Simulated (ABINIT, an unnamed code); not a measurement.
**Converging GW for Cs2GeF6 (Fm-3m) in ABINIT**

Wanted: a converged G0W0 gap of Cs2GeF6 (Fm-3m), or an estimate of the limit.

Main program and level: ABINIT 10.8.3; LDA and many-body steps on it, plane waves.

The database entry behind the starting cell is an old determination (1927), so it need not match the best structure at ambient conditions.

## Step 1: Starting point

The structure is cubic, space group Fm-3m (No. 225). The conventional cell has a = 8.990 Å, b = 8.990 Å, c = 8.990 Å, α = 90.00°, β = 90.00°, γ = 90.00°. Cs has 12 F at 3.21 Å nearest. Ge has 6 F at 1.80 Å nearest. F has 1 Ge at 1.80 Å and 4 Cs at 3.21 Å nearest. Farther neighbours and most contacts between anions are not listed.

The cell and positions come from the Crystallography Open Database and are kept as given unless a step says otherwise. Spin-orbit coupling is left out unless a step names it.

## Step 2: Empty states on the mesh, 2×2×2 mesh, 325 bands

This step: ABINIT 10.8.3; DFT, LDA, plane waves, norm-conserving pseudopotentials.

The sums over transitions need many empty states on a uniform mesh; this step solves for them.

run.abi

```
acell 3*1.0 Angstrom
rprim 
  0.000000000000 4.495000000000 4.495000000000
  4.495000000000 0.000000000000 4.495000000000
  4.495000000000 4.495000000000 0.000000000000
ntypat 3
znucl 55 32 9
natom 9
typat 1 1 2 3 3 3 3 3 3
xred 
  0.250000000000 0.250000000000 0.250000000000
  0.750000000000 0.750000000000 0.750000000000
  0.000000000000 0.000000000000 0.000000000000
  0.800000000000 0.200000000000 0.200000000000
  0.200000000000 0.800000000000 0.200000000000
  0.200000000000 0.800000000000 0.800000000000
  0.800000000000 0.200000000000 0.800000000000
  0.200000000000 0.200000000000 0.800000000000
  0.800000000000 0.800000000000 0.200000000000
pp_dirpath "pseudos"
pseudos "Cs.upf, Ge.upf, F.upf"
ecut 56
ngkpt 2 2 2
nshiftk 1
shiftk 0 0 0
kptopt 1
chksymbreak 0
iscf -2
irdden 1
istwfk *1
nband 325
nbdbuf 28
tolwfr 1e-09
nstep 60
prtvol 0
indata_prefix "in"
outdata_prefix "out"
tmpdata_prefix "tmp"
```

Started as:

```bash
$ OMP_NUM_THREADS=2 mpirun -n 3 abinit run.abi > log
```

Numbers of over 12 decimals in the logs are rounded to 6 here.

Log:

```text
.Version 10.8.3 of ABINIT. v10.8.2 released Aug 2026.

 Symmetries : space group Fm -3 m (#225); Bravais cF (face-center cubic)
[... echo of the input left out ...]
== DATASET  1 ==================================================================
-   mpi_nproc: 3, omp_nthreads: 2 (-1 if OMP is not activated)

--- !DatasetInfo
iteration_state: {dtset: 1, }
dimensions: {natom: 9, nkpt: 3, mband: 325, nsppol: 1, nspinor: 1, nspden: 1, mpw: 24628, }
cutoff_energies: {ecut:  56.0, pawecutdg:  -1.0, }
[...]
2.55269    2.58636    2.58637    2.58637    2.59586    2.59586    2.59586    2.59849
   2.59971    2.59972    2.59972    2.61604    2.61605    2.61606    2.62852    2.62855
   2.62860    2.63101    2.63106    2.66983    2.67110
 prteigrs : prtvol=0 or 1, do not print more k-points.

== END DATASET(S) ==============================================================
================================================================================

 -outvars: echo values of variables after computation  --------
            nband         325
             nkpt           3
          spgroup         225
 [... the other variables as echoed above ...]

 Calculation completed.
```

Run time: 8.5 min. Hardware: 3 MPI ranks of Intel Xeon Platinum 8375C at 2.90GHz (Ice Lake), shared host; peak memory 0.94 GiB; 41 min of CPU time.

Numbers from this step:

- gap: 6.312 eV
- k of the valence top: 0, 0, 0
- k of the conduction bottom: 0, 0, 0
- least direct gap: 6.312 eV
- k points computed: 3
- lowest point of the top converged band, above the valence top: 69.5931 eV

On this mesh the gap is 6.312 eV.

The density comes from a self-consistent run that is not shown.

## Step 3: Screening, 2×2×2 mesh, 73 bands, screening to 76.2 eV

The RPA dielectric matrix is built and inverted for each q.

This step: RPA screening on LDA, plane waves, norm-conserving pseudopotentials.

run.abi, as its differences from that of step 2:

```diff
@@ -27,10 +27,11 @@
 chksymbreak 0
-iscf -2
-irdden 1
 istwfk *1
-nband 325
-nbdbuf 28
-tolwfr 1e-09
-nstep 60
-prtvol 0
+occopt 1
+irdwfk 1
+optdriver 3
+nband 73
+ecuteps 2.8
+inclvkb 2
+awtr 1
+symchi 1
 indata_prefix "in"
```

Started as:

```bash
$ OMP_NUM_THREADS=1 mpirun -n 8 abinit run.abi > log
```

Log:

```text
.Version 10.8.3 of ABINIT. v10.8.2 released Aug 2026.

 Symmetries : space group Fm -3 m (#225); Bravais cF (face-center cubic)
[... echo of the input left out ...]
== DATASET  1 ==================================================================
-   mpi_nproc: 8, omp_nthreads: 1 (-1 if OMP is not activated)

--- !DatasetInfo
iteration_state: {dtset: 1, }
dimensions: {natom: 9, nkpt: 3, mband: 73, nsppol: 1, nspinor: 1, nspden: 1, mpw: 24628, }
cutoff_energies: {ecut:  56.0, pawecutdg:  -1.0, }
electrons: {nelect:   8.20000000E+01, charge:   0.00000000E+00, occopt:   1.00000000E+00, tsmear:   1.00000000E-02, }

 SCREENING: Calculation of the susceptibility and dielectric matrices

 Based on a program developped by R.W. Godby, V. Olevano, G. Onida, and L. Reining.
 Incorporated in ABINIT by V. Olevano, G.-M. Rignanese, and M. Torrent.
.Using double precision arithmetic ; gwpc =  8

[... cell and pseudopotentials left out ...]
--------------------------------------------------------------------------------

 ==== K-mesh for the wavefunctions ====
 Number of points in the irreducible wedge :     3
[... list of points left out ...]
 Together with 48 symmetry operations and time-reversal symmetry
 yields     8 points in the full Brillouin Zone.

 ==== Q-mesh for the screening function ====
 Number of points in the irreducible wedge :     3
[... list of points left out ...]
 Together with 48 symmetry operations and time-reversal symmetry
 yields     8 points in the full Brillouin Zone.

 setmesh: FFT mesh size selected  =    50x   50x   50
          total number of points  =       125000

 vcoul_init : cutoff-mode = AUXILIARY_FUNCTION
 q-points for optical limit:   1
     1)      0.000010    0.000020    0.000030

- screening: taking advantage of time-reversal symmetry
- Maximum band index for partially occupied states nbvw = 41
- Remaining bands to be divided among processors   nbcw = 32
- Number of bands treated by each node ~4

 Number of electrons calculated from density =   82.0000; Expected =   82.0000
 average of density, n =  0.066896
 r_s =    1.5282
 omega_plasma =   24.9491 [eV]

 calculating chi0 at frequencies [eV] :
  1    0.000000E+00    0.000000E+00
  2    0.000000E+00    2.494909E+01

--------------------------------------------------------------------------------
  q-point number  1        q = ( 0.000000, 0.000000, 0.000000) [r.l.u.]
--------------------------------------------------------------------------------
[... chi0 elements left out ...]
 For q-point:  0.000010 0.000020 0.000030
  dielectric constant =   1.9023
  dielectric constant without local fields =   2.1356

  Average fulfillment of the sum rule on Im[epsilon] for q-point    1 :     16.17  [%]
[... wings left out ...]
  q-point number  2        q = ( 0.500000, 0.000000, 0.000000) [r.l.u.]
--------------------------------------------------------------------------------
[... chi0 elements left out ...]
  Average fulfillment of the sum rule on Im[epsilon] for q-point    2 :     20.94  [%]

 [... 1 further q-points ...]
```

Run time: 38 s. Hardware: 8 MPI ranks; peak memory 7.3 GiB.

This step gave:

| Item | Value |
| --- | --- |
| ε∞ with local fields, on this mesh, along the program's q direction | 1.902 |
| the same without local fields | 2.136 |
| plasma frequency | 24.95 eV |
| plane waves in the screening matrix | 283 |

Local fields lower ε∞ by 11 %. On a Γ-centred mesh this coarse the value itself is usually too large, while a short band sum pulls it down.

## Step 4: 73 bands, 76.2 eV

The self-energy is evaluated for the states that the input lists, and the levels follow from it, in one-shot runs by the linearised quasiparticle equation.

This step: G0W0 on LDA, plane waves, norm-conserving pseudopotentials.

run.abi, as its differences from that of step 3:

```diff
@@ -30,8 +30,15 @@
 irdwfk 1
-optdriver 3
+optdriver 4
 nband 73
+gwcalctyp 0
+ecutsigx 56
+symsigma 1
+nkptgw 1
+kptgw 
+  0.0000000000 0.0000000000 0.0000000000
+bdgw 
+  39 44
 ecuteps 2.8
-inclvkb 2
-awtr 1
-symchi 1
+irdscr 1
+ppmodel 1
 indata_prefix "in"
```

Log:

```text
.Version 10.8.3 of ABINIT. v10.8.2 released Aug 2026.

 Symmetries : space group Fm -3 m (#225); Bravais cF (face-center cubic)
[... echo of the input left out ...]
== DATASET  1 ==================================================================
-   mpi_nproc: 8, omp_nthreads: 1 (-1 if OMP is not activated)

--- !DatasetInfo
iteration_state: {dtset: 1, }
dimensions: {natom: 9, nkpt: 3, mband: 73, nsppol: 1, nspinor: 1, nspden: 1, mpw: 24628, }
cutoff_energies: {ecut:  56.0, pawecutdg:  -1.0, }
electrons: {nelect:   8.20000000E+01, charge:   0.00000000E+00, occopt:   1.00000000E+00, tsmear:   1.00000000E-02, }

 SIGMA: Calculation of the GW corrections

 Based on a program developped by R.W. Godby, V. Olevano, G. Onida, and L. Reining.
 Incorporated in ABINIT by V. Olevano, G.-M. Rignanese, and M. Torrent.
.Using double precision arithmetic ; gwpc =  8

[... cell and pseudopotentials left out ...]
--------------------------------------------------------------------------------

 ==== K-mesh for the wavefunctions ====
 Number of points in the irreducible wedge :     3
[... list of points left out ...]
 Together with 48 symmetry operations and time-reversal symmetry
 yields     8 points in the full Brillouin Zone.

 ==== Q-mesh for screening function ====
 Number of points in the irreducible wedge :     3
[... list of points left out ...]
 Together with 48 symmetry operations and time-reversal symmetry
 yields     8 points in the full Brillouin Zone.

 vcoul_init : cutoff-mode = AUXILIARY_FUNCTION
 q-points for optical limit:   1
     1)      0.000010    0.000020    0.000030
 setmesh: FFT mesh size selected  =    81x   81x   81
          total number of points  =       531441

 Number of electrons calculated from density =   82.0000; Expected =   82.0000
 average of density, n =  0.066896
 r_s =    1.5282
 omega_plasma =   24.9491 [eV]

 === KS Band Gaps ===
  >>>> For spin  1
   Minimum direct gap =   6.3124 [eV], located at k-point      :   0.0000  0.0000  0.0000
   Fundamental gap    =   6.3124 [eV], Top of valence bands at :   0.0000  0.0000  0.0000
                                       Bottom of conduction at :   0.0000  0.0000  0.0000
 SIGMA fundamental parameters:
 PLASMON POLE MODEL  1
 number of plane-waves for SigmaX                24357
 number of plane-waves for SigmaC and W            283
 number of plane-waves for wavefunctions         24357
 number of bands                                    73
 number of independent spin polarizations            1
 number of spinorial components                      1
 number of k-points in IBZ                           3
 number of q-points in IBZ                           3
 number of symmetry operations                      48
 number of k-points in BZ                            8
 number of q-points in BZ                            8
 number of frequencies for dSigma/dE                 9
 frequency step for dSigma/dE [eV]                0.25
 number of omega for Sigma on real axis              0
 max omega for Sigma on real axis  [eV]           0.00
 zcut for avoiding poles [eV]                     0.10

 EPSILON^-1 parameters (SCR file):
 dimension of the eps^-1 matrix on file            283
 dimension of the eps^-1 matrix used               283
 number of plane-waves for wavefunctions         24357
 number of bands                                    73
 number of q-points in IBZ                           3
 number of frequencies                               2
 number of real frequencies                          1
 number of imag frequencies                          1

 matrix elements of self-energy operator (all in [eV])

 Perturbative Calculation

--- !SelfEnergy_ee
iteration_state: {dtset: 1, }
kpoint     : [   0.000,    0.000,    0.000, ]
spin       : 1
KS_gap     :    6.312
QP_gap     :   11.320
Delta_QP_KS:    5.007
data: !SigmaeeData |
     Band     E0 <VxcDFT>   SigX SigC(E0)      Z dSigC/dE  Sig(E)    E-E0       E
       39  -1.490 -22.553 -30.168   4.892   0.801  -0.249 -24.733  -2.179  -3.670
       40  -1.490 -22.553 -30.168   4.892   0.801  -0.249 -24.733  -2.179  -3.670
       41  -1.490 -22.553 -30.168   4.892   0.801  -0.249 -24.733  -2.179  -3.670
       42   4.822 -12.263  -7.488  -1.617   0.895  -0.117  -9.435   2.828   7.650
       43   7.199  -8.399  -3.707  -1.686   0.904  -0.106  -5.682   2.718   9.917
       44   7.199  -8.399  -3.707  -1.686   0.904  -0.106  -5.682   2.718   9.917

== END DATASET(S) ==============================================================
================================================================================

 -outvars: echo values of variables after computation  --------
           etotal      0.0000000000E+00
            nband          73
             nkpt           3
          spgroup         225
 [... the other variables as echoed above ...]

 Calculation completed.
```

It took 13 s on 8 MPI ranks; peak memory 4.4 GiB; 1.7 min of CPU time.

This step gave:

```yaml
g0w0_gap_on_the_points_computed: 11.32 eV
starting_gap_on_the_mesh: 6.312 eV
k_of_the_valence_top: 0, 0, 0
k_of_the_conduction_bottom: 0, 0, 0
z_at_the_valence_top: 0.801
z_at_the_conduction_bottom: 0.895
least_direct_g0w0_gap_on_the_computed_points: 11.32 eV
```

The gap on the mesh goes from 6.31 eV to 11.32 eV, a correction of +5.01 eV.

## Step 5: Screening, 2×2×2 mesh, 145 bands, screening to 141.5 eV

This step: RPA screening on LDA, plane waves, norm-conserving pseudopotentials.

run.abi, as its differences from that of step 4:

```diff
@@ -30,15 +30,8 @@
 irdwfk 1
-optdriver 4
-nband 73
-gwcalctyp 0
-ecutsigx 56
-symsigma 1
-nkptgw 1
-kptgw 
-  0.0000000000 0.0000000000 0.0000000000
-bdgw 
-  39 44
-ecuteps 2.8
-irdscr 1
-ppmodel 1
+optdriver 3
+nband 145
+ecuteps 5.2
+inclvkb 2
+awtr 1
+symchi 1
 indata_prefix "in"
```

Log:

```text
.Version 10.8.3 of ABINIT. v10.8.2 released Aug 2026.

 Symmetries : space group Fm -3 m (#225); Bravais cF (face-center cubic)
[... echo of the input left out ...]
== DATASET  1 ==================================================================
-   mpi_nproc: 8, omp_nthreads: 1 (-1 if OMP is not activated)

--- !DatasetInfo
iteration_state: {dtset: 1, }
dimensions: {natom: 9, nkpt: 3, mband: 145, nsppol: 1, nspinor: 1, nspden: 1, mpw: 24628, }
cutoff_energies: {ecut:  56.0, pawecutdg:  -1.0, }
electrons: {nelect:   8.20000000E+01, charge:   0.00000000E+00, occopt:   1.00000000E+00, tsmear:   1.00000000E-02, }

 SCREENING: Calculation of the susceptibility and dielectric matrices

 Based on a program developped by R.W. Godby, V. Olevano, G. Onida, and L. Reining.
 Incorporated in ABINIT by V. Olevano, G.-M. Rignanese, and M. Torrent.
.Using double precision arithmetic ; gwpc =  8

[... cell and pseudopotentials left out ...]
--------------------------------------------------------------------------------

 ==== K-mesh for the wavefunctions ====
 Number of points in the irreducible wedge :     3
[... list of points left out ...]
 Together with 48 symmetry operations and time-reversal symmetry
 yields     8 points in the full Brillouin Zone.

 ==== Q-mesh for the screening function ====
 Number of points in the irreducible wedge :     3
[... list of points left out ...]
 Together with 48 symmetry operations and time-reversal symmetry
 yields     8 points in the full Brillouin Zone.

 setmesh: FFT mesh size selected  =    54x   54x   54
          total number of points  =       157464

 vcoul_init : cutoff-mode = AUXILIARY_FUNCTION
 q-points for optical limit:   1
     1)      0.000010    0.000020    0.000030

- screening: taking advantage of time-reversal symmetry
- Maximum band index for partially occupied states nbvw = 41
- Remaining bands to be divided among processors   nbcw = 104
- Number of bands treated by each node ~13

 Number of electrons calculated from density =   82.0000; Expected =   82.0000
 average of density, n =  0.066896
 r_s =    1.5282
 omega_plasma =   24.9491 [eV]

 calculating chi0 at frequencies [eV] :
  1    0.000000E+00    0.000000E+00
  2    0.000000E+00    2.494909E+01

--------------------------------------------------------------------------------
  q-point number  1        q = ( 0.000000, 0.000000, 0.000000) [r.l.u.]
--------------------------------------------------------------------------------
[... chi0 elements left out ...]
 For q-point:  0.000010 0.000020 0.000030
  dielectric constant =   2.0121
  dielectric constant without local fields =   2.2979

  Average fulfillment of the sum rule on Im[epsilon] for q-point    1 :     33.15  [%]
[... wings left out ...]
  q-point number  2        q = ( 0.500000, 0.000000, 0.000000) [r.l.u.]
--------------------------------------------------------------------------------
[... chi0 elements left out ...]
  Average fulfillment of the sum rule on Im[epsilon] for q-point    2 :     37.98  [%]

 [... 1 further q-points ...]
```

Run time: 1.8 min. Hardware: 8 MPI ranks; peak memory 8.6 GiB.

This step gave:

```yaml
eps_infinity_with_local_fields_on_this_mesh_along_the_program_s_q_direction: 2.012
the_same_without_local_fields: 2.298
plasma_frequency: 24.95 eV
plane_waves_in_the_screening_matrix: 725
```

(Continued in part 2 of 2.)

[Paths, hosts, dates, memory and timing lines, banners, echoed tables and standing remarks are left out of the program output.]

[Logs are printed without paths, hosts, clocks, repeated set-up lines and the standing remarks that a program may print on its own settings, such as how far it seeks lower states.]

[Runs of the session that timed out or met a known fault of the program may be left out.]

[Hosts, paths, dates, database ids (printed as entryN), source tags and the programs' standing remarks are cut or masked in the printed files.]

[G0W0 gaps are taken among the corrected bands and points alone; a level outside them can change the order at an edge.]

[Where the unnamed code stands beside ABINIT at settings called matched, ABINIT's density can come from a denser mesh and the files from another edition; pairs whose starting gaps differed by over 0.03 eV were left out, so agreement reads better than it is.]
